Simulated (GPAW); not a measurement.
# PbO (P4/nmm): changed settings of a GW run in GPAW

Aim: change inputs of a GW run on PbO (P4/nmm) and see what moves.

Program: GPAW 26.7.0. Level of theory: PBE and many-body steps on it, plane waves. Results are calculated unless marked as measured.

The database entry behind the starting cell differs from later determinations by our own check (c about 1 % long), so it need not match the best structure at ambient conditions.

## 1. The starting structure

It takes space group P4/nmm (No. 129, tetragonal). The conventional cell has a = 3.960 Å, b = 3.960 Å, c = 5.070 Å, α = 90.00°, β = 90.00°, γ = 90.00°. Nearest to Pb lie 4 O at 2.32 Å. O has 4 Pb at 2.32 Å nearest. Farther neighbours and most contacts between anions are not listed.

As a file:

```xyz
4
Lattice="3.9600 0.0000 0.0000 0.0000 3.9600 0.0000 0.0000 0.0000 5.0700" Properties=species:S:1:pos:R:3 pbc="T T T"
Pb    0.0000    1.9800    1.2093
Pb    1.9800    0.0000    3.8607
O     0.0000    0.0000    0.0000
O     1.9800    1.9800    0.0000
```

The cell and positions come from the Crystallography Open Database and are kept as given unless a step says otherwise. Spin-orbit coupling is left out unless a step names it.

## 2. Base

This step: GPAW 26.7.0; G0W0 on PBE, plane waves, PAW.

Now the one-shot GW correction: screening in the RPA, then the self-energy of the levels asked for.

run.py

```python
import json
import numpy as np
from gpaw.mpi import world
from gpaw.response.g0w0 import G0W0

gw = G0W0('full.gpw',
    filename='gw',
    kpts=[0, 15],
    bands=(18, 22),
    ecut=75,
    nbands=117,
    integrate_gamma='WS',
    ppa=True)
gw.calculate()
res = {mode: {k: v for k, v in r.items() if k != 'sigma_eskwn'}
       for mode, r in gw.all_results.items()}

if world.rank == 0:
    with open('result.json', 'w') as f:
        json.dump(res, f, default=lambda x: x.tolist())
```

The run is started by

```sh
mpirun -n 8 gpaw python run.py
```

Numbers of over 12 decimals in the logs are rounded to 6 here.

The program printed:

```text
Using integrator: PointIntegrator
FrequencyGridDescriptor(from 0.000+0.000j to 0.000+27.211j eV, 2 points)
Nonperiodic BCs:  [False False False]
Using integrator: PointIntegrator
FrequencyGridDescriptor(from 0.000+0.000j to 0.000+27.211j eV, 2 points)
Nonperiodic BCs:  [False False False]
  ___  _ _ _
 |   || | | |
 | | || | | |
 |__ ||_____|
 |___|

BZ k-points: Symmetries present (total): 8

  [... matrices ...]
64 k-points: 4 x 4 x 4 Monkhorst-Pack grid + [1/8,1/8,1/8]
18 k-points in the irreducible part of the Brillouin zone
       k-points in crystal coordinates                weights
   0:     0.00000000    0.00000000    0.00000000          1/64
   1:     0.00000000    0.00000000    0.25000000          2/64
   2:     0.00000000    0.00000000    0.50000000          1/64
   3:     0.25000000    0.00000000    0.00000000          4/64
   4:     0.25000000    0.00000000    0.25000000          8/64
   5:     0.25000000    0.00000000    0.50000000          4/64
   6:     0.25000000    0.25000000    0.00000000          4/64
   7:     0.25000000    0.25000000    0.25000000          8/64
   8:     0.25000000    0.25000000    0.50000000          4/64
   9:     0.50000000    0.00000000    0.00000000          2/64
          ...
  17:     0.50000000    0.50000000    0.50000000          1/64

Distributing spins, k-points and bands (1 x 2 x 4) over 8 processes
Number of blocks: 1

Quasi particle states:
k-points (IBZ indices): [0, 15]
Band range: (18, 22)
  [... matrices ...]
Computational parameters:
Plane wave cut-off: 75 eV
Number of bands: 117
Coulomb cutoff: None
Broadening: 0.1 eV

fxc modes: GW
Kernel: RPA
Using Godby-Needs plasmon-pole approximation:
  Fitting energy: i*E0, E0 = 1.000 Hartree
Summing all q:

Calculating screened Coulomb potential
No Coulomb truncation
FrequencyGridDescriptor(from 0.000+0.000j to 0.000+27.211j eV, 2 points)
Removing empty qpoint cache files...

Calculating chi0 body with:
    Ground state adapter containing:
    Number of spins: 1
    Number of kpoints: 64
    Number of irreducible kpoints: 18
    Number of completely occupied states: 20
    Number of partially occupied states: 20
    Occupied states memory: 5.2734375 M / cpu

    Linear response parametrization:
    q_c: [0.0, 0.0, 0.0]
    Number of frequency points: 2
    Planewave cutoff: 75.0
    Number of bands: 117
    Number of planewaves: 123
    Broadening (eta): 1e-06
    comm.size: 8
    kncomm.size: 8
    blockcomm.size: 1

    Memory estimate of potentially large arrays:
        chi0_wGG: 0.461700 M / cpu
Integrating chi0 body.

Symmetries of q_c:
    Direct symmetries (Uq -> q): 8
    Indirect symmetries (TUq -> q): 8
In total 16 allowed symmetries.

  [... matrices ...]
18 groups of equivalent kpoints. 71.875% reduction.

Integral kind: response function
Integrating chi0 head and wings.

Symmetries of q_c:
    Direct symmetries (Uq -> q): 8
    Indirect symmetries (TUq -> q): 8
In total 16 allowed symmetries.

  [... matrices ...]
18 groups of equivalent kpoints. 71.875% reduction.

Integral kind: response function wings

Calculating chi0 body with:
    Ground state adapter containing:
    Number of spins: 1
    Number of kpoints: 64
    Number of irreducible kpoints: 18
    Number of completely occupied states: 20
    Number of partially occupied states: 20
    Occupied states memory: 5.2734375 M / cpu

    Linear response parametrization:
[... the further q-points ...]

Results:
f:      Occupation numbers
eps:     KS-eigenvalues [eV]
vxc:     KS vxc [eV]
exx:     Exact exchange [eV]
sigma:   Self-energies [eV]
dsigma:  Self-energy derivatives
Z:       Renormalization factors
qp:      QP-energies [eV]

k-point 0 (0): (0.000, 0.000, 0.000)                GW
band       f     eps     vxc     exx   sigma  dsigma       Z      qp
                                                                   GW
  18   1.000   4.064 -20.616 -25.575   4.989  -0.348   0.742   4.086
  19   1.000   5.735 -19.588 -21.991   2.541  -0.278   0.783   5.843
  20   0.000   8.091 -14.027 -10.056  -3.263  -0.209   0.827   8.677
  21   0.000  11.168 -12.719  -8.162  -3.875  -0.214   0.824  11.729

k-point 1 (15): (0.500, 0.500, 0.000)                GW
band       f     eps     vxc     exx   sigma  dsigma       Z      qp
                                                                   GW
  18   1.000   4.672 -21.414 -26.211   4.966  -0.343   0.745   4.798
  19   1.000   4.672 -21.414 -26.211   4.966  -0.343   0.745   4.798
  20   0.000   6.833 -11.127  -7.864  -3.039  -0.205   0.830   7.018
  21   0.000   6.833 -11.127  -7.864  -3.039  -0.205   0.830   7.019
```

Wall time 55 s (8 MPI ranks of AMD EPYC 7B13 (Zen 3), shared host); peak memory 3 GiB.

This step gave:

| Quantity | Value |
| --- | --- |
| G0W0 gap on the points computed | 1.175 eV |
| least direct G0W0 gap on the computed points | 2.220 eV |
| Z at the valence top | 0.7826 |
| Z at the conduction bottom | 0.8297 |
| starting gap on the mesh | 1.098 eV |
| k of the valence top | 0, 0, 0 |
| k of the conduction bottom | 0.5, 0.5, 0 |

The gap on the mesh goes from 1.10 eV to 1.18 eV, a correction of +0.08 eV.

## 3. Low response cutoff

Edit run.py of step 2 so:

```diff
@@ -9,4 +9,4 @@
     bands=(18, 22),
-    ecut=75,
-    nbands=117,
+    ecut=30,
+    nbands=180,
     integrate_gamma='WS',
```

The run is started by

```sh
mpirun -n 8 gpaw python run.py
```

The program printed:

```text
Using integrator: PointIntegrator
FrequencyGridDescriptor(from 0.000+0.000j to 0.000+27.211j eV, 2 points)
Nonperiodic BCs:  [False False False]
Using integrator: PointIntegrator
FrequencyGridDescriptor(from 0.000+0.000j to 0.000+27.211j eV, 2 points)
Nonperiodic BCs:  [False False False]
  ___  _ _ _
 |   || | | |
 | | || | | |
 |__ ||_____|
 |___|

BZ k-points: Symmetries present (total): 8

  [... matrices ...]
64 k-points: 4 x 4 x 4 Monkhorst-Pack grid + [1/8,1/8,1/8]
18 k-points in the irreducible part of the Brillouin zone
       k-points in crystal coordinates                weights
   0:     0.00000000    0.00000000    0.00000000          1/64
   1:     0.00000000    0.00000000    0.25000000          2/64
   2:     0.00000000    0.00000000    0.50000000          1/64
[...]
9:     0.50000000    0.00000000    0.00000000          2/64
          ...
  17:     0.50000000    0.50000000    0.50000000          1/64

Distributing spins, k-points and bands (1 x 2 x 4) over 8 processes
Number of blocks: 1

Quasi particle states:
k-points (IBZ indices): [0, 15]
Band range: (18, 22)
  [... matrices ...]
Computational parameters:
Plane wave cut-off: 30 eV
Number of bands: 180
Coulomb cutoff: None
Broadening: 0.1 eV

fxc modes: GW
Kernel: RPA
Using Godby-Needs plasmon-pole approximation:
  Fitting energy: i*E0, E0 = 1.000 Hartree
Summing all q:

Calculating screened Coulomb potential
No Coulomb truncation
FrequencyGridDescriptor(from 0.000+0.000j to 0.000+27.211j eV, 2 points)
Removing empty qpoint cache files...

Calculating chi0 body with:
    Ground state adapter containing:
    Number of spins: 1
    Number of kpoints: 64
    Number of irreducible kpoints: 18
    Number of completely occupied states: 20
    Number of partially occupied states: 20
[...]
Number of frequency points: 2
    Planewave cutoff: 30.0
    Number of bands: 180
    Number of planewaves: 29
    Broadening (eta): 1e-06
    comm.size: 8
    kncomm.size: 8
    blockcomm.size: 1

    Memory estimate of potentially large arrays:
        chi0_wGG: 0.025665 M / cpu
Integrating chi0 body.

Symmetries of q_c:
    Direct symmetries (Uq -> q): 8
    Indirect symmetries (TUq -> q): 8
In total 16 allowed symmetries.

  [... matrices ...]
18 groups of equivalent kpoints. 71.875% reduction.

Integral kind: response function
Integrating chi0 head and wings.

Symmetries of q_c:
    Direct symmetries (Uq -> q): 8
    Indirect symmetries (TUq -> q): 8
In total 16 allowed symmetries.

  [... matrices ...]
18 groups of equivalent kpoints. 71.875% reduction.

Integral kind: response function wings

Calculating chi0 body with:
    Ground state adapter containing:
    Number of spins: 1
    Number of kpoints: 64
    Number of irreducible kpoints: 18
    Number of completely occupied states: 20
    Number of partially occupied states: 20
    Occupied states memory: 5.2734375 M / cpu

    Linear response parametrization:
[... the further q-points ...]

Results:
f:      Occupation numbers
eps:     KS-eigenvalues [eV]
vxc:     KS vxc [eV]
exx:     Exact exchange [eV]
sigma:   Self-energies [eV]
dsigma:  Self-energy derivatives
Z:       Renormalization factors
qp:      QP-energies [eV]

k-point 0 (0): (0.000, 0.000, 0.000)                GW
band       f     eps     vxc     exx   sigma  dsigma       Z      qp
                                                                   GW
  18   1.000   4.064 -20.616 -25.575   4.626  -0.309   0.764   3.809
  19   1.000   5.735 -19.588 -21.991   2.369  -0.249   0.801   5.708
  20   0.000   8.091 -14.027 -10.056  -3.327  -0.201   0.833   8.627
[...]
k-point 1 (15): (0.500, 0.500, 0.000)                GW
band       f     eps     vxc     exx   sigma  dsigma       Z      qp
                                                                   GW
[...]
20   0.000   6.833 -11.127  -7.864  -3.117  -0.201   0.833   6.954
  21   0.000   6.833 -11.127  -7.864  -3.117  -0.201   0.833   6.954
```

Wall time 83 s (8 MPI ranks); peak memory 3.1 GiB.

This step gave:

```yaml
g0w0_gap_on_the_points_computed: 1.246 eV
least_direct_g0w0_gap_on_the_computed_points: 2.474 eV
z_at_the_valence_top: 0.8008
z_at_the_conduction_bottom: 0.8326
starting_gap_on_the_mesh: 1.098 eV
k_of_the_valence_top: 0, 0, 0
k_of_the_conduction_bottom: 0.5, 0.5, 0
```

## 4. No empty band in the sums

Edit run.py of step 3 so:

```diff
@@ -9,4 +9,4 @@
     bands=(18, 22),
-    ecut=30,
-    nbands=180,
+    ecut=100,
+    nbands=20,
     integrate_gamma='WS',
```

The run is started by

```sh
mpirun -n 8 gpaw python run.py
```

The program printed:

```text
Using integrator: PointIntegrator
FrequencyGridDescriptor(from 0.000+0.000j to 0.000+27.211j eV, 2 points)
Nonperiodic BCs:  [False False False]
Using integrator: PointIntegrator
FrequencyGridDescriptor(from 0.000+0.000j to 0.000+27.211j eV, 2 points)
Nonperiodic BCs:  [False False False]
  ___  _ _ _
 |   || | | |
 | | || | | |
 |__ ||_____|
 |___|

BZ k-points: Symmetries present (total): 8

  [... matrices ...]
64 k-points: 4 x 4 x 4 Monkhorst-Pack grid + [1/8,1/8,1/8]
18 k-points in the irreducible part of the Brillouin zone
       k-points in crystal coordinates                weights
   0:     0.00000000    0.00000000    0.00000000          1/64
   1:     0.00000000    0.00000000    0.25000000          2/64
   2:     0.00000000    0.00000000    0.50000000          1/64
[...]
9:     0.50000000    0.00000000    0.00000000          2/64
          ...
  17:     0.50000000    0.50000000    0.50000000          1/64

Distributing spins, k-points and bands (1 x 2 x 4) over 8 processes
Number of blocks: 1

Quasi particle states:
k-points (IBZ indices): [0, 15]
Band range: (18, 22)
  [... matrices ...]
Computational parameters:
Plane wave cut-off: 100 eV
Number of bands: 20
Coulomb cutoff: None
Broadening: 0.1 eV

fxc modes: GW
Kernel: RPA
Using Godby-Needs plasmon-pole approximation:
  Fitting energy: i*E0, E0 = 1.000 Hartree
Summing all q:

Calculating screened Coulomb potential
No Coulomb truncation
FrequencyGridDescriptor(from 0.000+0.000j to 0.000+27.211j eV, 2 points)
Removing empty qpoint cache files...

Calculating chi0 body with:
    Ground state adapter containing:
    Number of spins: 1
    Number of kpoints: 64
    Number of irreducible kpoints: 18
    Number of completely occupied states: 20
    Number of partially occupied states: 20
[...]
Number of frequency points: 2
    Planewave cutoff: 100.0
    Number of bands: 20
    Number of planewaves: 165
    Broadening (eta): 1e-06
    comm.size: 8
    kncomm.size: 8
    blockcomm.size: 1

    Memory estimate of potentially large arrays:
        chi0_wGG: 0.830841 M / cpu
Integrating chi0 body.

Symmetries of q_c:
    Direct symmetries (Uq -> q): 8
    Indirect symmetries (TUq -> q): 8
In total 16 allowed symmetries.

  [... matrices ...]
18 groups of equivalent kpoints. 71.875% reduction.

Integral kind: response function
Integrating chi0 head and wings.

Symmetries of q_c:
    Direct symmetries (Uq -> q): 8
    Indirect symmetries (TUq -> q): 8
In total 16 allowed symmetries.

  [... matrices ...]
18 groups of equivalent kpoints. 71.875% reduction.

Integral kind: response function wings

Calculating chi0 body with:
    Ground state adapter containing:
    Number of spins: 1
    Number of kpoints: 64
    Number of irreducible kpoints: 18
    Number of completely occupied states: 20
    Number of partially occupied states: 20
    Occupied states memory: 5.2734375 M / cpu

    Linear response parametrization:
[... the further q-points ...]

Results:
f:      Occupation numbers
eps:     KS-eigenvalues [eV]
vxc:     KS vxc [eV]
exx:     Exact exchange [eV]
sigma:   Self-energies [eV]
dsigma:  Self-energy derivatives
Z:       Renormalization factors
qp:      QP-energies [eV]

k-point 0 (0): (0.000, 0.000, 0.000)                GW
band       f     eps     vxc     exx   sigma  dsigma       Z      qp
                                                                   GW
  18   1.000   4.064 -20.616 -25.575     nan     nan     nan     nan
  19   1.000   5.735 -19.588 -21.991     nan     nan     nan     nan
  20   0.000   8.091 -14.027 -10.056     nan     nan     nan     nan
[...]
k-point 1 (15): (0.500, 0.500, 0.000)                GW
band       f     eps     vxc     exx   sigma  dsigma       Z      qp
                                                                   GW
[...]
20   0.000   6.833 -11.127  -7.864     nan     nan     nan     nan
  21   0.000   6.833 -11.127  -7.864     nan     nan     nan     nan
```

The job ended after 23 s (8 MPI ranks; peak memory 3.2 GiB; 3 min of CPU time).

The run ended normally, though the input holds a fault or crude settings.

The fault put into this input: no empty band in the sums.

## 5. Side by side

Times are wall times on 8 MPI ranks of AMD EPYC 7B13 (Zen 3), shared host, good to a factor of about two.

```csv
run,mesh,bands,screening cutoff (eV),DFT gap (eV),gap on the mesh (eV),direct (eV),time
base,4×4×4,117,75,1.098,1.175,2.220,55 s
low response cutoff,4×4×4,180,30,1.098,1.246,2.474,83 s
```

## 6. What came out

```json
{
 "base": "1.175 eV",
 "low response cutoff": "1.246 eV",
 "known limits": "not at the basis limit; no spin-orbit coupling; coarse k mesh"
}
```

What this shows: Low response cutoff: +0.071 eV against base (keys changed: ecut_chi and nbands; the shift is their joint effect). Bands and cutoff are finite, so the gap is not at the basis limit. The miss can reach some tenths of an eV and take either sign; the mesh is an error of its own. These stock PAW sets were not made for GW. In the G0W0 runs levels were corrected at 2 k points alone, so a gap called «on the mesh» is the least over those, and an edge elsewhere would be missed. The 4×4×4 mesh is coarse for this cell, which bears on the long-range parts of exchange and screening. Where an edge is built on 6p states of lead, bismuth or thallium, scalar-relativistic gaps usually stand too wide, by a few tenths to over one eV. The many-body steps are scalar-relativistic: spin-orbit coupling is not in them.

[Paths, hosts, dates, memory and timing lines, banners, echoed tables and standing remarks are left out of the program output.]

[Logs are printed without paths, hosts, clocks, repeated set-up lines and the standing remarks that a program may print on its own settings, such as how far it seeks lower states.]

[Runs of the session that timed out or met a known fault of the program may be left out.]

[Hosts, paths, dates, database ids (printed as entryN), source tags and the programs' standing remarks are cut or masked in the printed files.]
